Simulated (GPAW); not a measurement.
# TlF (Fmmm): the F K absorption edge, part 2 of 3

What does one-electron theory with a core hole give for the F K edge of TlF (Fmmm)?

GPAW 26.7.0; X-ray absorption from dipole matrix elements to empty bands, plane-wave PAW PBE.

So far. Step 2 (The field without a hole): The mesh shows a gap of 1.87 eV, so the hole is first treated in a charged cell, without the excited electron. Step 3 (Spectrum without a core hole, F atom 2): Main maxima below 24 eV (height): 1.2 eV (1.84), 4.1 eV (1.83), 15.6 eV (1.63) and 21.7 eV (1.07). A K edge sees empty p states on the absorber.

The database entry behind the starting cell is an old determination (1935), so it need not match the best structure at ambient conditions.

### Step 5. Spectrum with FCH, F atom 2

The holes are 5.5 Å apart. In GPAW the data set carries the hole's charge, so charge=0 means a charged cell and charge=-1 a neutral one. The excited electron is left out and a uniform background balances the charge. After the field has converged, empty bands are computed with the density fixed and the dipole matrix elements are summed.

The input, xas.py:

```python
import numpy as np
from ase import Atoms
from ase.parallel import parprint, paropen
from gpaw import GPAW, PW, FermiDirac, Mixer, MixerDif, setup_paths
from gpaw.test import gen
setup_paths.insert(0, '.')
gen('F', name='fch1s', xcname='PBE', corehole=(1, 0, 1), write_xml=True)
from gpaw.mpi import world
world.barrier()

atoms = Atoms('Tl4F4',
    cell=[[0, -5.495, 0],
     [0, 0, 6.08],
     [-5.18, 2.7475, -3.04]],
    scaled_positions=[[0, 0, 0],
     [0.75, 0.25, 0.5],
     [0.5, 0.5, 0],
     [0.25, 0.75, 0.5],
     [0.25, 0.25, 0.5],
     [0, 0.5, 0],
     [0.75, 0.75, 0.5],
     [0.5, 0, 0]],
    pbc=True)
atoms.calc = calc = GPAW(legacy_gpaw=True, mode=PW(500, force_complex_dtype=True), xc='PBE', setups={4: 'fch1s'},
    kpts={'size': (4, 4, 4), 'gamma': True}, occupations=FermiDirac(0.02),
    charge=0, mixer=Mixer(0.1, 5, 50), maxiter=150,
    convergence={'density': 0.0001, 'eigenstates': 1e-6}, txt='scf.txt')
energy = atoms.get_potential_energy() + calc.get_reference_energy()
ef = calc.get_fermi_level()
out = dict(energy=energy, fermi=ef, forces=atoms.get_forces().tolist())
parprint(f'all-electron energy {energy:.4f} eV, Fermi level {ef:.4f} eV')
ev = np.array([[calc.get_eigenvalues(k, s) for k in range(len(calc.get_ibz_k_points()))] for s in range(calc.get_number_of_spins())])
out['homo'], out['lumo'], out['counts'] = ev[ev < ef].max(), ev[ev > ef].min(), sorted(set((ev < ef).sum((0, 2)).tolist()))
out['filled'] = (ev[:, 0] < ef).sum(1).tolist()

from ase.units import Ha
from gpaw.xas import dipole_matrix_elements
nb = int(calc.get_number_of_electrons() / 2) + 106
top, nb = nb, nb + 8 + nb // 12
nscf = calc.fixed_density(kpts={'size': (5, 5, 5), 'gamma': True}, nbands=nb,
    convergence={'bands': top, 'eigenstates': 5e-3}, maxiter=60, txt='nscf.txt')
cell = atoms.cell.array
ops = [cell.T @ U.T @ np.linalg.inv(cell.T) for U in nscf.wfs.kd.symmetry.op_scc]
filled = [40]  # bands filled in the ground state, by spin
E = np.arange(-6, 34, 0.1)
fwhm = np.interp(E, [4, 25], [0.9, 3.5])
Y, X, zero, highest = 0, 0, 1e9, 1e9
for spin in range(nscf.get_number_of_spins()):
    wfs = nscf.wfs
    mine = wfs.bd.get_slice()  # this rank's bands
    A = dipole_matrix_elements(wfs.setups[4])
    eps = np.zeros((wfs.kd.nibzkpts, nb))
    d = np.zeros((3, A.shape[1], wfs.kd.nibzkpts, nb), complex)
    for kpt in wfs.kpt_u:
        if kpt.s == spin and 4 in kpt.P_ani:
            eps[kpt.k, mine] = kpt.eps_n * Ha
            d[:, :, kpt.k, mine] = (kpt.weight * wfs.nspins / 2) ** 0.5 * np.inner(A, kpt.P_ani[4])
    world.sum(eps)
    world.sum(d)
    T = np.einsum('amkn,bmkn->abkn', d, d.conj()).real
    T = sum(np.einsum('ai,ijkn,bj->abkn', R, T, R) for R in ops) / len(ops)
    empty = np.ones_like(eps, bool) & (np.arange(nb) >= filled[spin])
    zero, highest = min(zero, eps[empty].min()), min(highest, eps[:, top - 1].min())
    lines = [(eps, T, empty)] if spin == 0 else lines + [(eps, T, empty)]
for eps, T, empty in lines:
    f = np.einsum('aakn->akn', T).reshape(3, -1)
    x = eps.ravel() - zero
    w = np.interp(x, E, fwhm) / 2.35482
    g = np.exp(-0.5 * ((E[:, None] - x) / w) ** 2) / (w * (2 * np.pi) ** 0.5)
    Y = Y + (f * empty.ravel()) @ g.T
    X = X + (f * ~empty.ravel()) @ g.T
out.update(E=E.round(2).tolist(), xas=Y.tolist(), xes=X.tolist(), zero=zero, valid=highest - zero, nk=len(eps), nb=nb)
for i in range(0, len(E), 10):
    parprint(f'{E[i]:7.2f}', *(f'{v:10.3e}' for v in Y[:, i]))
import json
with paropen('out.json', 'w') as f:
    json.dump(out, f)
```

On the command line:

```bash
$ OMP_NUM_THREADS=1 mpirun -n 4 gpaw python xas.py
```

Numbers of over 12 decimals in the logs are rounded to 6 here.

Log:

```text
Input parameters:
  convergence: {density: 0.0001,
                eigenstates: 1e-06}
  kpts: {gamma: True,
         size: (4, 4, 4)}
  maxiter: 150
  mixer: {backend: pulay,
          beta: 0.1,
          method: separate,
          nmaxold: 5,
          weight: 50}
  mode: {ecut: 500.0,
         force_complex_dtype: True,
         name: pw}
  occupations: {fixmagmom: False,
                name: fermi-dirac,
                width: 0.02}
  setups: {4: fch1s}
  xc: PBE

Initialize ...

[... PAW data sets ...]

Reference energy: -2210328.199416  # eV

Spin-paired calculation

[... convergence settings ...]
Symmetries present (total): 4
  [... symmetry matrices ...]

64 k-points: 4 x 4 x 4 Monkhorst-Pack grid + [1/8,1/8,1/8]
18 k-points in the irreducible part of the Brillouin zone
       k-points in crystal coordinates                weights
   0:     0.00000000    0.00000000    0.00000000          1/64
   1:     0.00000000    0.00000000    0.25000000          2/64
   2:     0.00000000    0.00000000    0.50000000          1/64
   3:     0.00000000    0.25000000    0.00000000          4/64
   4:     0.00000000    0.25000000    0.50000000          4/64
   5:     0.00000000    0.50000000    0.25000000          2/64
   6:     0.00000000    0.50000000    0.50000000          2/64
   7:     0.25000000    0.00000000    0.00000000          4/64
   8:     0.25000000    0.00000000    0.50000000          4/64
   9:     0.25000000    0.25000000   -0.25000000          4/64
          ...
  17:     0.50000000    0.50000000    0.50000000          2/64

Wave functions: Plane wave expansion
  Cutoff energy: 500.000 eV
  Number of coefficients (min, max): 4355, 4419
  Pulay-stress correction: 0.000000 eV/Ang^3 (de/decut=0.000000)
  Using FFTW library
  Wavefunction extrapolation:
    Improved wavefunction reuse through dual PAW basis

Occupation numbers: Fermi-Dirac:
  width: 0.0200  # eV

Eigensolver
   Davidson(niter=2)

Densities:
  Coarse grid: 35*35*35 grid
  Fine grid: 70*70*70 grid
  Total Charge: 1.000000

Density mixing:
  Method: separate
  Backend: pulay
  Linear mixing parameter: 0.1
  old densities: 5
  Width of damping distribution: 1.1
  Damping of long wavelength oscillations: 50

[... Hamiltonian set-up ...]
Number of atoms: 8
Number of atomic orbitals: 52
Number of bands in calculation: 52
Number of valence electrons: 80
Bands to converge: occupied

... initialized

Initializing position-dependent things.

Density initialized from atomic densities
Creating initial wave functions:
  52 bands from LCAO basis set

         Tl    F
       F     Tl

         F     Tl
       Tl    F

Atomic positions and initial magnetic moments

Positions:
   0 Tl     0.000000    0.000000    0.000000    ( 0.0000,  0.0000,  0.0000)
   1 Tl    -2.590000   -2.747500    0.000000    ( 0.0000,  0.0000,  0.0000)
   2 Tl     0.000000   -2.747500    3.040000    ( 0.0000,  0.0000,  0.0000)
   3 Tl    -2.590000    0.000000    3.040000    ( 0.0000,  0.0000,  0.0000)
   4 F     -2.590000    0.000000    0.000000    ( 0.0000,  0.0000,  0.0000)
   5 F      0.000000    0.000000    3.040000    ( 0.0000,  0.0000,  0.0000)
   6 F     -2.590000   -2.747500    3.040000    ( 0.0000,  0.0000,  0.0000)
   7 F      0.000000   -2.747500    0.000000    ( 0.0000,  0.0000,  0.0000)

Unit cell:
           periodic     x           y           z      points  spacing
  1. axis:    yes    0.000000   -5.495000    0.000000    35     0.1387
  2. axis:    yes    0.000000    0.000000    6.080000    35     0.1498
  3. axis:    yes   -5.180000    2.747500   -3.040000    35     0.1480

  Lengths:   5.495000   6.080000   6.604753
  Angles:  117.404830 114.581572  90.000000

Effective grid spacing dv^(1/3) = 0.1592

iter:   1   -60.486355
iter:   2   -56.580839   -1.33  -1.20
iter:   3   -51.637367   -0.65  -1.29
iter:   4   -51.444511   -1.95  -1.53
iter:   5   -51.073762   -1.68  -1.65
iter:   6   -51.013328   -2.57  -1.90
iter:   7   -51.006378   -3.63  -2.21
iter:   8   -51.005456c  -4.04  -2.73
iter:   9   -51.006148c  -4.65  -2.81
iter:  10   -51.006268c  -5.57  -3.13
iter:  11   -51.006259c  -5.33  -3.30
iter:  12   -51.006244c  -5.68  -3.57
iter:  13   -51.006240c  -6.42c -3.97
iter:  14   -51.006239c  -7.07c -4.04c

Converged after 14 iterations.

Dipole moment: (-0.000000, 0.575447, -0.639625) |e|*Ang

Energy contributions relative to reference atoms: (reference = -2210328.199416)

Kinetic:        +55.521514
Potential:      -74.044216
External:        +0.000000
XC:             -33.629713
Entropy (-ST):   -0.000000
Local:           +1.146175
SIC:             +0.000000
--------------------------
Free energy:    -51.006239
Extrapolated:   -51.006239

Showing only first 2 kpts
 Kpt  Band  Eigenvalues  Occupancy
  0    38      2.16511    2.00000
  0    39      3.08075    2.00000
  0    40      6.52394    0.00000
  0    41      7.21594    0.00000

  1    38      2.13447    2.00000
  1    39      2.15201    2.00000
  1    40      6.21514    0.00000
[...]
Fermi level: 3.85500

Gap: 1.713 eV
Transition (v -> c):
  (s=0, k=17, n=39, [0.50, 0.50, 0.50]) -> (s=0, k=17, n=40, [0.50, 0.50, 0.50])
No difference between direct/indirect transitions

Forces in eV/Ang:
  0 Tl    1.20217    0.00000    0.00000
  1 Tl    0.00001    0.00000    0.00000
  2 Tl   -1.20217    0.00000    0.00000
  3 Tl   -0.00002    0.00000    0.00000
  4 F    -0.00008    0.00000    0.00000
  5 F     0.03042    0.00000    0.00000
  6 F     0.00004    0.00000    0.00000
  7 F    -0.03042    0.00000    0.00000
Scalar-relativistic atomic PBE calculation for F (Fluorine, Z=9)
Core hole in 1s state (1s occupation: 1.0)
300 radial gridpoints.
|------------------------------------------------|
|------------------------------------------------|
[... the atom generator's iteration count ...]

Energy contributions:
-------------------------
Kinetic:      +73.588488
XC:            -7.935782
Potential:   -139.373169
-------------------------
Total:        -73.720463

state      eigenvalue         ekin         rmax
-----------------------------------------------
1s^1.0 :   -27.692732    39.310127        0.112
2s^2.0 :    -1.892673     5.152084        0.708
2p^5.0 :    -1.207400     4.794839        0.607
-----------------------------------------------
(units: Bohr and Hartree)

Generating PAW setup
Kinetic energy of the core from tauc = 39.350845
Cutoffs:
rc(s)=1.200
rc(p)=1.200
rc(d)=1.200
rc(vbar)=1.080
rc(comp)=1.200
rc(nct)=1.200

Kinetic energy of the core states: 39.310127
Charge: 1.0
Core electrons: 1.0
Valence electrons: 7.0
Pseudo-core charge: 0.000097
Shape function alpha=6.944
Pseudo-electron charge 5.400158
state    eigenvalue         norm
--------------------------------
2s(2) :    -1.892673     1.038845
*s    :    -0.892673
2p(5) :    -1.207400     0.664474
*p    :    -0.207400
*d    :     0.000000
--------------------------------

Diagonalizing with gridspacing h=0.050

state   all-electron     PAW
-------------------------------
2s:      -1.892673    -1.894840
2p:      -1.207400    -1.210195
*d:                   -0.059772
*f:                   -0.013415
-------------------------------
<dir> UserWarning: Initial realspace grid (30,32,35) inconsistent with symmetries.
  warnings.warn(
<dir> UserWarning: Using symmetrized grid: (35,35,35).

  warnings.warn('Using symmetrized grid: ({},{},{}).\n'.format(*N_c))
<dir> UserWarning: Initial realspace grid (30,32,35) inconsistent with symmetries.
  warnings.warn(
<dir> UserWarning: Initial realspace grid (30,32,35) inconsistent with symmetries.
  warnings.warn(
<dir> UserWarning: Using symmetrized grid: (35,35,35).

  warnings.warn('Using symmetrized grid: ({},{},{}).\n'.format(*N_c))
<dir> UserWarning: Using symmetrized grid: (35,35,35).

  warnings.warn('Using symmetrized grid: ({},{},{}).\n'.format(*N_c))
<dir> UserWarning: Initial realspace grid (30,32,35) inconsistent with symmetries.
  warnings.warn(
<dir> UserWarning: Using symmetrized grid: (35,35,35).

  warnings.warn('Using symmetrized grid: ({},{},{}).\n'.format(*N_c))
all-electron energy -2210379.2057 eV, Fermi level 3.8550 eV
[...]
31.00  2.392e-05  2.390e-05  4.086e-05
  32.00  2.540e-05  2.791e-05  4.201e-05
  33.00  2.656e-05  3.235e-05  4.083e-05
```

Run time: 82 s. Hardware: 4 MPI ranks of Intel Xeon Platinum 8375C at 2.90GHz (Ice Lake), shared host; peak memory 0.43 GiB.

The F K spectrum, F atom 2, full core hole (charged cell) (energy from the lowest empty level; intensity scaled to a mean of 1 over the first 20 eV; polarised curves are means over the symmetry-equivalent atoms):

| E (eV) | isotropic | ε ∥ x | ε ∥ y | ε ∥ z |
| --- | --- | --- | --- | --- |
| -2.0 | 0.00 | 0.00 | 0.00 | 0.00 |
| -1.5 | 0.00 | 0.00 | 0.00 | 0.00 |
| -1.0 | 0.00 | 0.00 | 0.00 | 0.00 |
| -0.5 | 0.01 | 0.00 | 0.01 | 0.01 |
| 0.0 | 0.06 | 0.03 | 0.07 | 0.08 |
| 0.5 | 0.34 | 0.10 | 0.37 | 0.55 |
| 1.0 | 0.95 | 0.24 | 0.87 | 1.73 |
| 1.5 | 1.41 | 0.48 | 1.75 | 2.01 |
| 2.0 | 1.54 | 0.83 | 2.77 | 1.02 |
| 2.5 | 1.17 | 1.21 | 1.67 | 0.62 |
| 3.0 | 0.96 | 1.27 | 0.85 | 0.76 |
| 3.5 | 1.00 | 1.49 | 0.84 | 0.67 |
| 4.0 | 1.15 | 1.85 | 0.89 | 0.70 |
| 4.5 | 1.17 | 1.95 | 0.98 | 0.57 |
| 5.0 | 0.95 | 1.64 | 0.79 | 0.41 |
| 5.5 | 0.68 | 1.24 | 0.51 | 0.30 |
| 6.0 | 0.46 | 0.85 | 0.38 | 0.16 |
| 6.5 | 0.31 | 0.62 | 0.24 | 0.07 |
| 7.0 | 0.21 | 0.46 | 0.13 | 0.03 |
| 7.5 | 0.15 | 0.33 | 0.09 | 0.03 |
| 8.0 | 0.13 | 0.24 | 0.06 | 0.08 |
| 8.5 | 0.17 | 0.18 | 0.06 | 0.25 |
| 9.0 | 0.29 | 0.15 | 0.11 | 0.61 |
| 9.5 | 0.44 | 0.15 | 0.19 | 0.99 |
| 10.0 | 0.57 | 0.18 | 0.30 | 1.25 |
| 10.5 | 0.71 | 0.20 | 0.46 | 1.47 |
| 11.0 | 0.90 | 0.24 | 0.70 | 1.77 |
| 11.5 | 1.09 | 0.32 | 0.99 | 1.97 |
| 12.0 | 1.23 | 0.44 | 1.29 | 1.96 |
| 12.5 | 1.32 | 0.58 | 1.55 | 1.81 |
| 13.0 | 1.40 | 0.74 | 1.74 | 1.71 |
| 13.5 | 1.50 | 0.93 | 1.87 | 1.71 |
| 14.0 | 1.64 | 1.18 | 1.94 | 1.80 |
| 14.5 | 1.79 | 1.49 | 1.98 | 1.90 |
| 15.0 | 1.91 | 1.85 | 1.93 | 1.94 |
| 15.5 | 1.95 | 2.17 | 1.80 | 1.86 |
| 16.0 | 1.87 | 2.32 | 1.62 | 1.67 |
| 16.5 | 1.69 | 2.20 | 1.47 | 1.42 |
| 17.0 | 1.47 | 1.86 | 1.38 | 1.15 |
| 17.5 | 1.24 | 1.45 | 1.35 | 0.91 |
| 18.0 | 1.04 | 1.10 | 1.30 | 0.72 |
| 18.5 | 0.91 | 0.90 | 1.22 | 0.60 |
| 19.0 | 0.85 | 0.86 | 1.14 | 0.54 |
| 19.5 | 0.86 | 0.94 | 1.10 | 0.54 |
| 20.0 | 0.94 | 1.10 | 1.12 | 0.60 |
| 20.5 | 1.05 | 1.30 | 1.18 | 0.68 |
| 21.0 | 1.16 | 1.47 | 1.25 | 0.77 |
| 21.5 | 1.25 | 1.58 | 1.31 | 0.85 |
| 22.0 | 1.28 | 1.62 | 1.32 | 0.90 |
| 22.5 | 1.26 | 1.59 | 1.29 | 0.91 |
| 23.0 | 1.20 | 1.50 | 1.22 | 0.88 |
| 23.5 | 1.12 | 1.38 | 1.13 | 0.84 |
| 24.0 | 1.04 | 1.27 | 1.05 | 0.79 |
| 24.5 | 0.97 | 1.19 | 0.97 | 0.75 |
| 25.0 | 0.94 | 1.14 | 0.92 | 0.75 |
| 25.5 | 0.93 | 1.12 | 0.88 | 0.79 |
| 26.0 | 0.94 | 1.12 | 0.84 | 0.86 |
| 26.5 | 0.97 | 1.12 | 0.82 | 0.96 |
| 27.0 | 1.00 | 1.12 | 0.81 | 1.08 |
| 27.5 | 1.03 | 1.10 | 0.81 | 1.20 |
| 28.0 | 1.05 | 1.06 | 0.81 | 1.29 |
| 28.5 | 1.06 | 1.01 | 0.82 | 1.37 |
| 29.0 | 1.07 | 0.96 | 0.82 | 1.42 |
| 29.5 | 1.06 | 0.92 | 0.82 | 1.45 |
| 30.0 | 1.07 | 0.90 | 0.83 | 1.48 |
| 30.5 | 1.09 | 0.89 | 0.86 | 1.51 |
| 31.0 | 1.12 | 0.91 | 0.91 | 1.55 |
| 31.5 | 1.16 | 0.93 | 0.97 | 1.58 |
| 32.0 | 1.20 | 0.96 | 1.06 | 1.59 |

Main maxima below 24 eV (height): 1.9 eV (1.56), 4.3 eV (1.20), 15.4 eV (1.95) and 22.1 eV (1.28). 

The hole costs E(hole) − E(ground) = 686.80 eV, and the lowest empty level of the hole cell on the spectrum's mesh lies at 5.06 eV, which puts the zero at 691.86 eV. One term is added: -9.97 eV, since the hole is spin-paired here and a spin-polarised one costs that much less in the free atom (computed apart). The photon energy is then 681.89 eV. The functional and the charged cell's background leave an error of a few eV in such absolute values.

### Step 6. Excitation energy, F atom 2

With the excited electron kept in the cell the system stays neutral, and the energy difference is an excitation energy by itself. In a small cell that electron takes up a good share of the lowest empty band, or all of one, which shifts the value from the true onset.

Changed against the first core-hole run: core hole to XCH, with the smearing that suits a partly filled band.

The input, scf.py:

```python
import numpy as np
from ase import Atoms
from ase.parallel import parprint, paropen
from gpaw import GPAW, PW, FermiDirac, Mixer, MixerDif, setup_paths
from gpaw.test import gen
setup_paths.insert(0, '.')
gen('F', name='fch1s', xcname='PBE', corehole=(1, 0, 1), write_xml=True)
from gpaw.mpi import world
world.barrier()

atoms = Atoms('Tl4F4',
    cell=[[0, -5.495, 0],
     [0, 0, 6.08],
     [-5.18, 2.7475, -3.04]],
    scaled_positions=[[0, 0, 0],
     [0.75, 0.25, 0.5],
     [0.5, 0.5, 0],
     [0.25, 0.75, 0.5],
     [0.25, 0.25, 0.5],
     [0, 0.5, 0],
     [0.75, 0.75, 0.5],
     [0.5, 0, 0]],
    pbc=True)
atoms.calc = calc = GPAW(legacy_gpaw=True, mode=PW(500, force_complex_dtype=True), xc='PBE', setups={4: 'fch1s'},
    kpts={'size': (4, 4, 4), 'gamma': True}, occupations=FermiDirac(0.04),
    charge=-1, mixer=Mixer(0.1, 5, 50), maxiter=150,
    convergence={'density': 0.0001, 'eigenstates': 1e-6}, txt='scf.txt')
energy = atoms.get_potential_energy() + calc.get_reference_energy()
ef = calc.get_fermi_level()
out = dict(energy=energy, fermi=ef, forces=atoms.get_forces().tolist())
parprint(f'all-electron energy {energy:.4f} eV, Fermi level {ef:.4f} eV')
ev = np.array([[calc.get_eigenvalues(k, s) for k in range(len(calc.get_ibz_k_points()))] for s in range(calc.get_number_of_spins())])
out['homo'], out['lumo'], out['counts'] = ev[ev < ef].max(), ev[ev > ef].min(), sorted(set((ev < ef).sum((0, 2)).tolist()))
out['filled'] = (ev[:, 0] < ef).sum(1).tolist()
import json
with paropen('out.json', 'w') as f:
    json.dump(out, f)
```

On the command line:

```bash
$ OMP_NUM_THREADS=1 mpirun -n 4 gpaw python scf.py
```

Log:

```text
Input parameters:
  charge: -1
  convergence: {density: 0.0001,
                eigenstates: 1e-06}
  kpts: {gamma: True,
         size: (4, 4, 4)}
  maxiter: 150
  mixer: {backend: pulay,
          beta: 0.1,
          method: separate,
          nmaxold: 5,
          weight: 50}
  mode: {ecut: 500.0,
         force_complex_dtype: True,
         name: pw}
  occupations: {fixmagmom: False,
[...]
<dir> UserWarning: Initial realspace grid (30,32,35) inconsistent with symmetries.
  warnings.warn(
<dir> UserWarning: Initial realspace grid (30,32,35) inconsistent with symmetries.
  warnings.warn(
<dir> UserWarning: Using symmetrized grid: (35,35,35).

  warnings.warn('Using symmetrized grid: ({},{},{}).\n'.format(*N_c))
<dir> UserWarning: Using symmetrized grid: (35,35,35).

  warnings.warn('Using symmetrized grid: ({},{},{}).\n'.format(*N_c))
all-electron energy -2210373.5945 eV, Fermi level 5.9653 eV
[key lines of the parts left out:]
Converged after 14 iterations.
Dipole moment: (-0.000000, 0.498735, -0.571631) |e|*Ang
Free energy:    -45.399839
Fermi level: 5.96531
```

Wall time 26 s (4 MPI ranks); peak memory 0.28 GiB; 1.8 min of CPU time.

The total-energy difference is 692.41 eV. With the free-atom term of -9.97 eV for this edge, the photon energy is 682.44 eV.

### Step 7. Supercell without a hole, the energy reference

The cell and mesh change for the next run, so it gets a reference energy of its own.

The input, scf.py:

```python
import numpy as np
from ase import Atoms
from ase.parallel import parprint, paropen
from gpaw import GPAW, PW, FermiDirac, Mixer, MixerDif, setup_paths
from gpaw.test import gen
setup_paths.insert(0, '.')
gen('F', name='nch1s', xcname='PBE', corehole=(1, 0, 0), write_xml=True)
from gpaw.mpi import world
world.barrier()

atoms = Atoms('Tl2F2',
    cell=[[0, -2.7475, -3.04],
     [0, -2.7475, 3.04],
     [-5.18, 0, 0]],
    scaled_positions=[[0, 0, 0],
     [0.5, 0.5, 0.5],
     [0, 0, 0.5],
     [0.5, 0.5, 0]],
    pbc=True)
atoms.calc = calc = GPAW(legacy_gpaw=True, mode=PW(500, force_complex_dtype=True), xc='PBE', setups={2: 'nch1s'},
    kpts={'size': (5, 5, 4), 'gamma': True}, occupations=FermiDirac(0.02),
    charge=0, mixer=Mixer(0.1, 5, 50), maxiter=150,
    convergence={'density': 0.0001, 'eigenstates': 1e-6}, txt='scf.txt')
energy = atoms.get_potential_energy() + calc.get_reference_energy()
ef = calc.get_fermi_level()
out = dict(energy=energy, fermi=ef, forces=atoms.get_forces().tolist())
parprint(f'all-electron energy {energy:.4f} eV, Fermi level {ef:.4f} eV')
ev = np.array([[calc.get_eigenvalues(k, s) for k in range(len(calc.get_ibz_k_points()))] for s in range(calc.get_number_of_spins())])
out['homo'], out['lumo'], out['counts'] = ev[ev < ef].max(), ev[ev > ef].min(), sorted(set((ev < ef).sum((0, 2)).tolist()))
out['filled'] = (ev[:, 0] < ef).sum(1).tolist()
import json
with paropen('out.json', 'w') as f:
    json.dump(out, f)
```

Log:

```text
Input parameters:
  convergence: {density: 0.0001,
                eigenstates: 1e-06}
  kpts: {gamma: True,
         size: (5, 5, 4)}
  maxiter: 150
  mixer: {backend: pulay,
          beta: 0.1,
          method: separate,
          nmaxold: 5,
          weight: 50}
  mode: {ecut: 500.0,
         force_complex_dtype: True,
         name: pw}
  occupations: {fixmagmom: False,
                name: fermi-dirac,
[...]
2s(2) :    -1.098729     1.064204
*s    :    -0.098729
2p(5) :    -0.408283     0.779362
*p    :     0.591717
*d    :     0.000000
--------------------------------

Diagonalizing with gridspacing h=0.050

state   all-electron     PAW
-------------------------------
2s:      -1.098729    -1.100423
2p:      -0.408283    -0.410405
*d:                    0.052031
*f:                    0.079032
-------------------------------
all-electron energy -1105532.9989 eV, Fermi level 3.6886 eV
[key lines of the parts left out:]
Converged after 11 iterations.
Dipole moment: (0.000000, 0.000000, -0.000000) |e|*Ang
Free energy:    -14.876651
Fermi level: 3.68855
```

Wall time 7.8 s (4 MPI ranks); peak memory 0.2 GiB.

(Continued in part 3 of 3.)

[Banner, clock and machine lines of the logs are left out without a mark of their own.]

[Logs are printed without paths, hosts, clocks, repeated set-up lines and the standing remarks that a program may print on its own settings, such as how far it seeks lower states.]

[Hosts, paths, dates, database ids (printed as entryN), source tags and the programs' standing remarks are cut or masked in the printed files.]

[Lists of maxima count a maximum above −3 eV only where it reaches 4 % of the highest in the window and stands out from its surroundings by 2 % of it (1.5 % where it reaches 55 %); shoulders and weaker maxima are passed over, and of the rest the first, up to two pre-edge ones and the few strongest are named.]
